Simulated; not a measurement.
# BaBr2 (Pnma): the host for defect calculations, part 2 of 3

Aim: the runs on the perfect crystal BaBr2 (Pnma) that a defect calculation needs first.

Plane-wave PAW DFT, PBEsol; single point of the host's primitive cell on a dense mesh; PAW set soft_1 (the session's first sound run).

So far: Set-up; Primitive cell on a dense mesh; Self-consistent run.

## 4. Defect free supercell relaxed from its symmetric sites

This cell, the one that will hold the defects, is built from the relaxed host. Its coarser k-points can move the atoms a little, so it is relaxed from the symmetric sites, as the reference for the test of stability.

This step: plane-wave PAW DFT, PBEsol; relaxation of the defect-free supercell from its symmetric sites; PAW set soft_1.

pristine.symmetric/input.yaml

```yaml
crystal:
  lattice:
    - [16.3017604028, 0.0, 0.0]
    - [0.0, 14.7175961136, 0.0]
    - [0.0, 0.0, 9.8277446018]
  atoms:
    - { symbol: Ba, position: [0.1237420892, 0.0833333333, 0.8823902652] }
    - { symbol: Ba, position: [0.3762579108, 0.25, 0.1176097348] }
    - { symbol: Ba, position: [0.3737420892, 0.0833333333, 0.6176097348] }
    - { symbol: Ba, position: [0.1262579108, 0.25, 0.3823902652] }
    - { symbol: Br, position: [0.0139387447, 0.0833333333, 0.1691777713] }
    - { symbol: Br, position: [0.4860612553, 0.25, 0.8308222287] }
    - { symbol: Br, position: [0.2639387447, 0.0833333333, 0.3308222287] }
    - { symbol: Br, position: [0.2360612553, 0.25, 0.6691777713] }
    - { symbol: Br, position: [0.1785121668, 0.25, 0.0702294275] }
    - { symbol: Br, position: [0.3214878332, 0.0833333333, 0.9297705725] }
    - { symbol: Br, position: [0.4285121668, 0.25, 0.4297705725] }
    - { symbol: Br, position: [0.0714878332, 0.0833333333, 0.5702294275] }
    - { symbol: Ba, position: [0.1237420892, 0.4166666667, 0.8823902652] }
    - { symbol: Ba, position: [0.3762579108, 0.5833333333, 0.1176097348] }
    - { symbol: Ba, position: [0.3737420892, 0.4166666667, 0.6176097348] }
    - { symbol: Ba, position: [0.1262579108, 0.5833333333, 0.3823902652] }
    - { symbol: Br, position: [0.0139387447, 0.4166666667, 0.1691777713] }
    - { symbol: Br, position: [0.4860612553, 0.5833333333, 0.8308222287] }
    - { symbol: Br, position: [0.2639387447, 0.4166666667, 0.3308222287] }
    - { symbol: Br, position: [0.2360612553, 0.5833333333, 0.6691777713] }
    - { symbol: Br, position: [0.1785121668, 0.5833333333, 0.0702294275] }
    - { symbol: Br, position: [0.3214878332, 0.4166666667, 0.9297705725] }
    - { symbol: Br, position: [0.4285121668, 0.5833333333, 0.4297705725] }
    - { symbol: Br, position: [0.0714878332, 0.4166666667, 0.5702294275] }
    - { symbol: Ba, position: [0.1237420892, 0.75, 0.8823902652] }
    - { symbol: Ba, position: [0.3762579108, 0.9166666667, 0.1176097348] }
    - { symbol: Ba, position: [0.3737420892, 0.75, 0.6176097348] }
    - { symbol: Ba, position: [0.1262579108, 0.9166666667, 0.3823902652] }
    - { symbol: Br, position: [0.0139387447, 0.75, 0.1691777713] }
    - { symbol: Br, position: [0.4860612553, 0.9166666667, 0.8308222287] }
    - { symbol: Br, position: [0.2639387447, 0.75, 0.3308222287] }
    - { symbol: Br, position: [0.2360612553, 0.9166666667, 0.6691777713] }
    - { symbol: Br, position: [0.1785121668, 0.9166666667, 0.0702294275] }
    - { symbol: Br, position: [0.3214878332, 0.75, 0.9297705725] }
    - { symbol: Br, position: [0.4285121668, 0.9166666667, 0.4297705725] }
    - { symbol: Br, position: [0.0714878332, 0.75, 0.5702294275] }
    - { symbol: Ba, position: [0.6237420892, 0.0833333333, 0.8823902652] }
    - { symbol: Ba, position: [0.8762579108, 0.25, 0.1176097348] }
    - { symbol: Ba, position: [0.8737420892, 0.0833333333, 0.6176097348] }
    - { symbol: Ba, position: [0.6262579108, 0.25, 0.3823902652] }
    - { symbol: Br, position: [0.5139387447, 0.0833333333, 0.1691777713] }
    - { symbol: Br, position: [0.9860612553, 0.25, 0.8308222287] }
    - { symbol: Br, position: [0.7639387447, 0.0833333333, 0.3308222287] }
    - { symbol: Br, position: [0.7360612553, 0.25, 0.6691777713] }
    - { symbol: Br, position: [0.6785121668, 0.25, 0.0702294275] }
    - { symbol: Br, position: [0.8214878332, 0.0833333333, 0.9297705725] }
    - { symbol: Br, position: [0.9285121668, 0.25, 0.4297705725] }
    - { symbol: Br, position: [0.5714878332, 0.0833333333, 0.5702294275] }
    - { symbol: Ba, position: [0.6237420892, 0.4166666667, 0.8823902652] }
    - { symbol: Ba, position: [0.8762579108, 0.5833333333, 0.1176097348] }
    - { symbol: Ba, position: [0.8737420892, 0.4166666667, 0.6176097348] }
    - { symbol: Ba, position: [0.6262579108, 0.5833333333, 0.3823902652] }
    - { symbol: Br, position: [0.5139387447, 0.4166666667, 0.1691777713] }
    - { symbol: Br, position: [0.9860612553, 0.5833333333, 0.8308222287] }
    - { symbol: Br, position: [0.7639387447, 0.4166666667, 0.3308222287] }
    - { symbol: Br, position: [0.7360612553, 0.5833333333, 0.6691777713] }
    - { symbol: Br, position: [0.6785121668, 0.5833333333, 0.0702294275] }
    - { symbol: Br, position: [0.8214878332, 0.4166666667, 0.9297705725] }
    - { symbol: Br, position: [0.9285121668, 0.5833333333, 0.4297705725] }
    - { symbol: Br, position: [0.5714878332, 0.4166666667, 0.5702294275] }
    - { symbol: Ba, position: [0.6237420892, 0.75, 0.8823902652] }
    - { symbol: Ba, position: [0.8762579108, 0.9166666667, 0.1176097348] }
    - { symbol: Ba, position: [0.8737420892, 0.75, 0.6176097348] }
    - { symbol: Ba, position: [0.6262579108, 0.9166666667, 0.3823902652] }
    - { symbol: Br, position: [0.5139387447, 0.75, 0.1691777713] }
    - { symbol: Br, position: [0.9860612553, 0.9166666667, 0.8308222287] }
    - { symbol: Br, position: [0.7639387447, 0.75, 0.3308222287] }
    - { symbol: Br, position: [0.7360612553, 0.9166666667, 0.6691777713] }
    - { symbol: Br, position: [0.6785121668, 0.9166666667, 0.0702294275] }
    - { symbol: Br, position: [0.8214878332, 0.75, 0.9297705725] }
    - { symbol: Br, position: [0.9285121668, 0.9166666667, 0.4297705725] }
    - { symbol: Br, position: [0.5714878332, 0.75, 0.5702294275] }
basis:
  ecutwfc: 420
  xc_grid: 2
hamiltonian:
  xc: pbesol
  pseudopotentials: { kind: paw, paw: { folder: soft_1 }, xc_functional: pbe }
kpoints:
  mp_grid: { grid: [1, 1, 1], shift: [0.25, 0.25, 0.25] }
scf:
  occupations: { method: fermi_dirac, width: 0.01 }
  max_iter: 80
output:
  forces: true
relax:
  f_tol: 0.01
  max_steps: 60
  escape_saddle: false
checkpoint:
  write: "../pristine.symmetric.run"
  compress: false
  write_wavefunctions: false
  write_every: 100000
```

Run with:

```sh
> dft run input.yaml --threads 8 --pin off --max-ram 15073MiB --backend cpu --events-out ev --progress --plain --runs-dir out
```

Numbers of over 12 decimals in the logs are rounded to 6 here.

The log of the run:

```text
[... repeated set-up lines and file paths are left out, and long positions are rounded to six places ...]
[...]
Crystal: 72 atoms, lattice volume = 2357.899 Å³
Basis set: ecut = 420 eV, 46151 PW (Γ), exchange–correlation on 240×200×144 points (8 copies of the dense FFT grid, shifted against one another)
Bands: 360, of which v1, the nominal top of the filled ones, is band 288 counted from 1 (287 counted from 0)
Symmetry: 12 space group operations
k-points: 1
[...]
SCF iter   1: F=—  HF=-272248.821097 eV  |F-HF|=—  |Δ(HF+E_count)|=         —  Δρ=3.48e-2  dr2=7.64e1  ethr=3.10e-3  ⟨swp⟩=11.0  Hψ=2099  notcnv=0  defer=5
[...]
SCF iter   8: F=-272219.499147 eV  HF=-272219.499147 eV  |F-HF|=1.30e-7  |Δ(HF+E_count)|=   6.95e-6  Δρ=1.86e-6  dr2=1.05e-7  ethr=4.34e-10  ⟨swp⟩=4.0  Hψ=941  notcnv=0
SCF 1 converged in 8 iterations: F = -272219.499147 eV  dr2 = 1.05e-7
[...]
relax step   1: F+E_penalty+E_count = -272219.49914696 eV  Δ(F+E_penalty+E_count) = +0.000e0 eV  max|allowed force component| = 3.749e-3 eV/Å  Δτ_max = 0.0000 Å  (8 SCF iters, dr2 threshold 2.50e-6 eV, accepted)
[...]
iter 1 solved again at ethr=1.80e-11 eV; its pass at ethr=3.10e-3 eV (dr2=1.04e-7 eV) is discarded
[...]
SCF iter   2: F=-272219.499147 eV  HF=-272219.499147 eV  |F-HF|=5.95e-8  |Δ(HF+E_count)|=   2.52e-5  Δρ=1.18e-6  dr2=4.36e-8  ethr=1.74e-11  ⟨swp⟩=2.0  Hψ=926  notcnv=0
SCF 2 converged in 2 iterations: F = -272219.499147 eV  dr2 = 4.36e-8
relax step   2: F+E_penalty+E_count = -272219.49914697 eV  Δ(F+E_penalty+E_count) = -1.240e-8 eV  max|allowed force component| = 3.749e-3 eV/Å  Δτ_max = 0.0000 Å  (2 SCF iters, accepted)
SCF converged after 2 iterations
Free energy (F): -272219.499147 eV
[...]
Internal energy: -272219.499147 eV  (E = F + TS)
E sigma→0 (E₀):  -272219.499147 eV
Fermi energy:    6.589101 eV
[...]
--- Forces (eV/Å), atoms counted from 1 ---
  atom   1  Ba    -0.00030749    -0.00008926    -0.00161332
  atom   2  Ba     0.00030749     0.00008926     0.00161332
  atom   3  Ba    -0.00002081    -0.00038543     0.00167111
  atom   4  Ba     0.00002081     0.00038543    -0.00167111
  atom   5  Br    -0.00353051    -0.00025204     0.00265828
  atom   6  Br     0.00353051     0.00025204    -0.00265828
  atom   7  Br    -0.00374920     0.00019123    -0.00270631
  atom   8  Br     0.00374920    -0.00019123     0.00270631
  atom   9  Br     0.00147558    -0.00034130    -0.00140268
  atom  10  Br    -0.00147558     0.00034130     0.00140268
  atom  11  Br     0.00125277     0.00003197     0.00150591
  atom  12  Br    -0.00125277    -0.00003197    -0.00150591
  atom  13  Ba    -0.00030749    -0.00008926    -0.00161332
  atom  14  Ba     0.00030749     0.00008926     0.00161332
  atom  15  Ba    -0.00002081    -0.00038543     0.00167111
  atom  16  Ba     0.00002081     0.00038543    -0.00167111
  atom  17  Br    -0.00353051    -0.00025204     0.00265828
  atom  18  Br     0.00353051     0.00025204    -0.00265828
  atom  19  Br    -0.00374920     0.00019123    -0.00270631
  atom  20  Br     0.00374920    -0.00019123     0.00270631
  atom  21  Br     0.00147558    -0.00034130    -0.00140268
  atom  22  Br    -0.00147558     0.00034130     0.00140268
  atom  23  Br     0.00125277     0.00003197     0.00150591
  atom  24  Br    -0.00125277    -0.00003197    -0.00150591
  atom  25  Ba    -0.00030749    -0.00008926    -0.00161332
  atom  26  Ba     0.00030749     0.00008926     0.00161332
  atom  27  Ba    -0.00002081    -0.00038543     0.00167111
  atom  28  Ba     0.00002081     0.00038543    -0.00167111
  atom  29  Br    -0.00353051    -0.00025204     0.00265828
  atom  30  Br     0.00353051     0.00025204    -0.00265828
  atom  31  Br    -0.00374920     0.00019123    -0.00270631
  atom  32  Br     0.00374920    -0.00019123     0.00270631
  atom  33  Br     0.00147558    -0.00034130    -0.00140268
  atom  34  Br    -0.00147558     0.00034130     0.00140268
  atom  35  Br     0.00125277     0.00003197     0.00150591
  atom  36  Br    -0.00125277    -0.00003197    -0.00150591
  atom  37  Ba    -0.00030749    -0.00008926    -0.00161332
  atom  38  Ba     0.00030749     0.00008926     0.00161332
  atom  39  Ba    -0.00002081    -0.00038543     0.00167111
  atom  40  Ba     0.00002081     0.00038543    -0.00167111
[...]
atom  61  Ba    -0.00030749    -0.00008926    -0.00161332
  atom  62  Ba     0.00030749     0.00008926     0.00161332
  atom  63  Ba    -0.00002081    -0.00038543     0.00167111
  atom  64  Ba     0.00002081     0.00038543    -0.00167111
  atom  65  Br    -0.00353051    -0.00025204     0.00265828
  atom  66  Br     0.00353051     0.00025204    -0.00265828
  atom  67  Br    -0.00374920     0.00019123    -0.00270631
  atom  68  Br     0.00374920    -0.00019123     0.00270631
  atom  69  Br     0.00147558    -0.00034130    -0.00140268
  atom  70  Br    -0.00147558     0.00034130     0.00140268
  atom  71  Br     0.00125277     0.00003197     0.00150591
  atom  72  Br    -0.00125277    -0.00003197    -0.00150591
  max |Σ_I F_I| component: 1.73e-18 eV/Å
--- Relaxed structure (2 steps of the walk, 2 accepted, 0 SCFs on fresh bases) ---
  F+E_penalty+E_count = -272219.49914697 eV   max|allowed force component| = 3.749e-3 eV/Å
  atoms:
    - { symbol: Ba, position: [0.1237420892, 0.083333, 0.882390] }
    - { symbol: Ba, position: [0.376258, 0.250000, 0.117610] }
    - { symbol: Ba, position: [0.3737420892, 0.083333, 0.617610] }
    - { symbol: Ba, position: [0.1262579108, 0.250000, 0.382390] }
    - { symbol: Br, position: [0.0139387447, 0.083333, 0.169178] }
    - { symbol: Br, position: [0.486061, 0.250000, 0.830822] }
    - { symbol: Br, position: [0.263939, 0.083333, 0.330822] }
    - { symbol: Br, position: [0.236061, 0.250000, 0.669178] }
    - { symbol: Br, position: [0.1785121668, 0.250000, 0.070229] }
    - { symbol: Br, position: [0.321488, 0.083333, 0.929771] }
    - { symbol: Br, position: [0.428512, 0.250000, 0.429771] }
    - { symbol: Br, position: [0.0714878332, 0.083333, 0.570229] }
    - { symbol: Ba, position: [0.1237420892, 0.416667, 0.882390] }
    - { symbol: Ba, position: [0.376258, 0.583333, 0.117610] }
    - { symbol: Ba, position: [0.3737420892, 0.416667, 0.617610] }
    - { symbol: Ba, position: [0.1262579108, 0.583333, 0.382390] }
    - { symbol: Br, position: [0.0139387447, 0.416667, 0.169178] }
    - { symbol: Br, position: [0.486061, 0.583333, 0.830822] }
    - { symbol: Br, position: [0.263939, 0.416667, 0.330822] }
    - { symbol: Br, position: [0.236061, 0.583333, 0.669178] }
    - { symbol: Br, position: [0.1785121668, 0.583333, 0.070229] }
    - { symbol: Br, position: [0.321488, 0.416667, 0.929771] }
    - { symbol: Br, position: [0.428512, 0.583333, 0.429771] }
    - { symbol: Br, position: [0.0714878332, 0.416667, 0.570229] }
    - { symbol: Ba, position: [0.1237420892, 0.750000, 0.882390] }
    - { symbol: Ba, position: [0.376258, 0.916667, 0.117610] }
    - { symbol: Ba, position: [0.3737420892, 0.750000, 0.617610] }
    - { symbol: Ba, position: [0.1262579108, 0.916667, 0.382390] }
    - { symbol: Br, position: [0.0139387447, 0.750000, 0.169178] }
    - { symbol: Br, position: [0.486061, 0.916667, 0.830822] }
    - { symbol: Br, position: [0.263939, 0.750000, 0.330822] }
    - { symbol: Br, position: [0.236061, 0.916667, 0.669178] }
    - { symbol: Br, position: [0.1785121668, 0.916667, 0.070229] }
    - { symbol: Br, position: [0.321488, 0.750000, 0.929771] }
    - { symbol: Br, position: [0.428512, 0.916667, 0.429771] }
    - { symbol: Br, position: [0.0714878332, 0.750000, 0.570229] }
    - { symbol: Ba, position: [0.6237420892, 0.083333, 0.882390] }
    - { symbol: Ba, position: [0.876258, 0.250000, 0.117610] }
    - { symbol: Ba, position: [0.873742, 0.083333, 0.617610] }
    - { symbol: Ba, position: [0.626258, 0.250000, 0.382390] }
    - { symbol: Br, position: [0.5139387447, 0.083333, 0.169178] }
    - { symbol: Br, position: [0.9860612553, 0.250000, 0.830822] }
    - { symbol: Br, position: [0.7639387447, 0.083333, 0.330822] }
    - { symbol: Br, position: [0.736061, 0.250000, 0.669178] }
    - { symbol: Br, position: [0.678512, 0.250000, 0.070229] }
    - { symbol: Br, position: [0.821488, 0.083333, 0.929771] }
    - { symbol: Br, position: [0.928512, 0.250000, 0.429771] }
    - { symbol: Br, position: [0.571488, 0.083333, 0.570229] }
    - { symbol: Ba, position: [0.6237420892, 0.416667, 0.882390] }
    - { symbol: Ba, position: [0.876258, 0.583333, 0.117610] }
    - { symbol: Ba, position: [0.873742, 0.416667, 0.617610] }
    - { symbol: Ba, position: [0.626258, 0.583333, 0.382390] }
    - { symbol: Br, position: [0.5139387447, 0.416667, 0.169178] }
    - { symbol: Br, position: [0.9860612553, 0.583333, 0.830822] }
    - { symbol: Br, position: [0.7639387447, 0.416667, 0.330822] }
    - { symbol: Br, position: [0.736061, 0.583333, 0.669178] }
    - { symbol: Br, position: [0.678512, 0.583333, 0.070229] }
    - { symbol: Br, position: [0.821488, 0.416667, 0.929771] }
    - { symbol: Br, position: [0.928512, 0.583333, 0.429771] }
    - { symbol: Br, position: [0.571488, 0.416667, 0.570229] }
    - { symbol: Ba, position: [0.6237420892, 0.750000, 0.882390] }
    - { symbol: Ba, position: [0.876258, 0.916667, 0.117610] }
    - { symbol: Ba, position: [0.873742, 0.750000, 0.617610] }
    - { symbol: Ba, position: [0.626258, 0.916667, 0.382390] }
    - { symbol: Br, position: [0.5139387447, 0.750000, 0.169178] }
    - { symbol: Br, position: [0.9860612553, 0.916667, 0.830822] }
    - { symbol: Br, position: [0.7639387447, 0.750000, 0.330822] }
    - { symbol: Br, position: [0.736061, 0.916667, 0.669178] }
    - { symbol: Br, position: [0.678512, 0.916667, 0.070229] }
    - { symbol: Br, position: [0.821488, 0.750000, 0.929771] }
    - { symbol: Br, position: [0.928512, 0.916667, 0.429771] }
    - { symbol: Br, position: [0.571488, 0.750000, 0.570229] }
```

Wall time 41 s (8 threads of Arm Neoverse N1, shared host); peak memory 4.6 GiB; 3.8 min of CPU time.

Hardly anything moved in the relaxation; the energy changed by under 0.2 meV an atom.

(Part 2 of 3 ends here.)

[Logs are printed without paths, hosts, clocks, repeated set-up lines and the standing remarks that a program may print on its own settings, such as how far it seeks lower states.]

[Hosts, paths, dates, database ids (printed as entryN), source tags and the programs' standing remarks are cut or masked in the printed files.]

[Runs of the host that timed out are not shown.]

[For some hosts the program warned that the k-mesh of the response run may be too coarse for force constants and the static dielectric constant; such warnings are not always shown.]
